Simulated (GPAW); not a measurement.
Consider MgO (P6_3mc).

```xyz
4
Lattice="3.3078 0.0000 0.0000 -1.6539 2.8646 0.0000 0.0000 0.0000 4.9829" Properties=species:S:1:pos:R:3 pbc="T T T"
Mg    1.6539    0.9549    2.5022
Mg    0.0000    1.9098    0.0108
O     1.6539    0.9549    4.4968
O     0.0000    1.9098    2.0053
```

Absorber: atom 1, with 3 O at 1.97 Å and 1 O at 1.99 Å (tetrahedral, site symmetry 3m). Method: GPAW, LDA, full core hole (charged cell), 12-atom cell with 5.7 Å between holes, 5×5×5 k points, dipole transitions, Gaussian full width 0.9 eV up to 4 eV, rising linearly to 3.5 eV at 25 eV.

Question: What does the Mg K edge look like?

Main maxima up to 24 eV above the zero (height): 4.0 eV (1.84), 9.7 eV (2.22), 14.3 eV (1.29) and 18.8 eV (0.97). A K edge sees empty p states on the absorber. The total-energy difference plus the lowest empty eigenvalue puts the zero at 1307.26 eV. One term is added: -12.89 eV, since the hole is spin-paired here and a spin-polarised one costs that much less in the free atom (computed apart). The photon energy is then 1294.37 eV. The tabulated edge of the element is 1303 eV. The functional and the charged cell's background leave an error in such absolute values: in the free atom LDA prices this hole 6.5 eV below PBE (computed apart), and PBE is itself good to a few eV.

The Mg K spectrum (energy from the lowest empty level; intensity scaled to a mean of 1 over the first 20 eV; polarised curves are means over the symmetry-equivalent atoms):

```
E (eV)  isotropic  ε ⊥ c  ε ∥ c
 -2.00       0.00   0.00   0.00
 -1.25       0.00   0.00   0.00
 -0.50       0.00   0.00   0.00
  0.25       0.00   0.00   0.00
  1.00       0.02   0.01   0.02
  1.75       0.06   0.06   0.07
  2.50       0.17   0.17   0.17
  3.25       0.92   0.94   0.88
  4.00       1.84   1.69   2.14
  4.75       1.09   0.93   1.42
  5.50       0.62   0.38   1.10
  6.25       0.76   0.45   1.38
  7.00       1.05   0.78   1.58
  7.75       1.03   0.87   1.36
  8.50       1.37   1.37   1.36
  9.25       2.05   2.54   1.08
 10.00       2.16   2.93   0.62
 10.75       1.58   2.14   0.47
 11.50       1.03   1.31   0.47
 12.25       0.84   0.91   0.71
 13.00       0.95   0.75   1.34
 13.75       1.20   0.78   2.05
 14.50       1.28   0.87   2.12
 15.25       1.12   0.86   1.63
 16.00       0.95   0.84   1.18
 16.75       0.90   0.87   0.96
 17.50       0.92   0.94   0.86
 18.25       0.96   1.03   0.81
 19.00       0.97   1.07   0.76
 19.75       0.90   1.00   0.68
 20.50       0.76   0.85   0.58
 21.25       0.63   0.69   0.50
 22.00       0.54   0.58   0.46
 22.75       0.48   0.50   0.45
 23.50       0.43   0.43   0.44
 24.25       0.39   0.38   0.41
 25.00       0.37   0.36   0.39
 25.75       0.39   0.40   0.38
 26.50       0.46   0.48   0.42
 27.25       0.55   0.57   0.50
 28.00       0.63   0.64   0.59
 28.75       0.66   0.66   0.67
 29.50       0.65   0.63   0.68
 30.25       0.60   0.58   0.64
 31.00       0.55   0.54   0.56
```

The holes are only 5.7 Å apart, so the shape is probably not converged with cell size; no larger cell was run here. The mesh is coarse (0.27 Å⁻¹ between points), so small maxima may be mesh ripples. The structure is a computed Materials Project entry and may be a hypothetical form.

What the underlying runs cost (GPAW, LDA, MgO, cutoff 500 eV), all on 4 MPI ranks of Intel Xeon Platinum 8488C (Sapphire Rapids), shared host:

| run | atoms | k-mesh | spectrum's k-mesh | empty bands | core hole | wall time |
| --- | --- | --- | --- | --- | --- | --- |
| SCF | 4 | 9×9×5 | – | – | – | 14 s |
| core-level spectrum | 12 | 4×4×4 | 5×5×5 | 87 | FCH | 2.1 min |

[Banner, clock and machine lines of the logs are left out without a mark of their own.]

[Logs are printed without paths, hosts, clocks, repeated set-up lines and the standing remarks that a program may print on its own settings, such as how far it seeks lower states.]

[Hosts, paths, dates, database ids (printed as entryN), source tags and the programs' standing remarks are cut or masked in the printed files.]

[Lists of maxima count a maximum above −3 eV only where it reaches 4 % of the highest in the window and stands out from its surroundings by 2 % of it (1.5 % where it reaches 55 %); shoulders and weaker maxima are passed over, and of the rest the first, up to two pre-edge ones and the few strongest are named.]
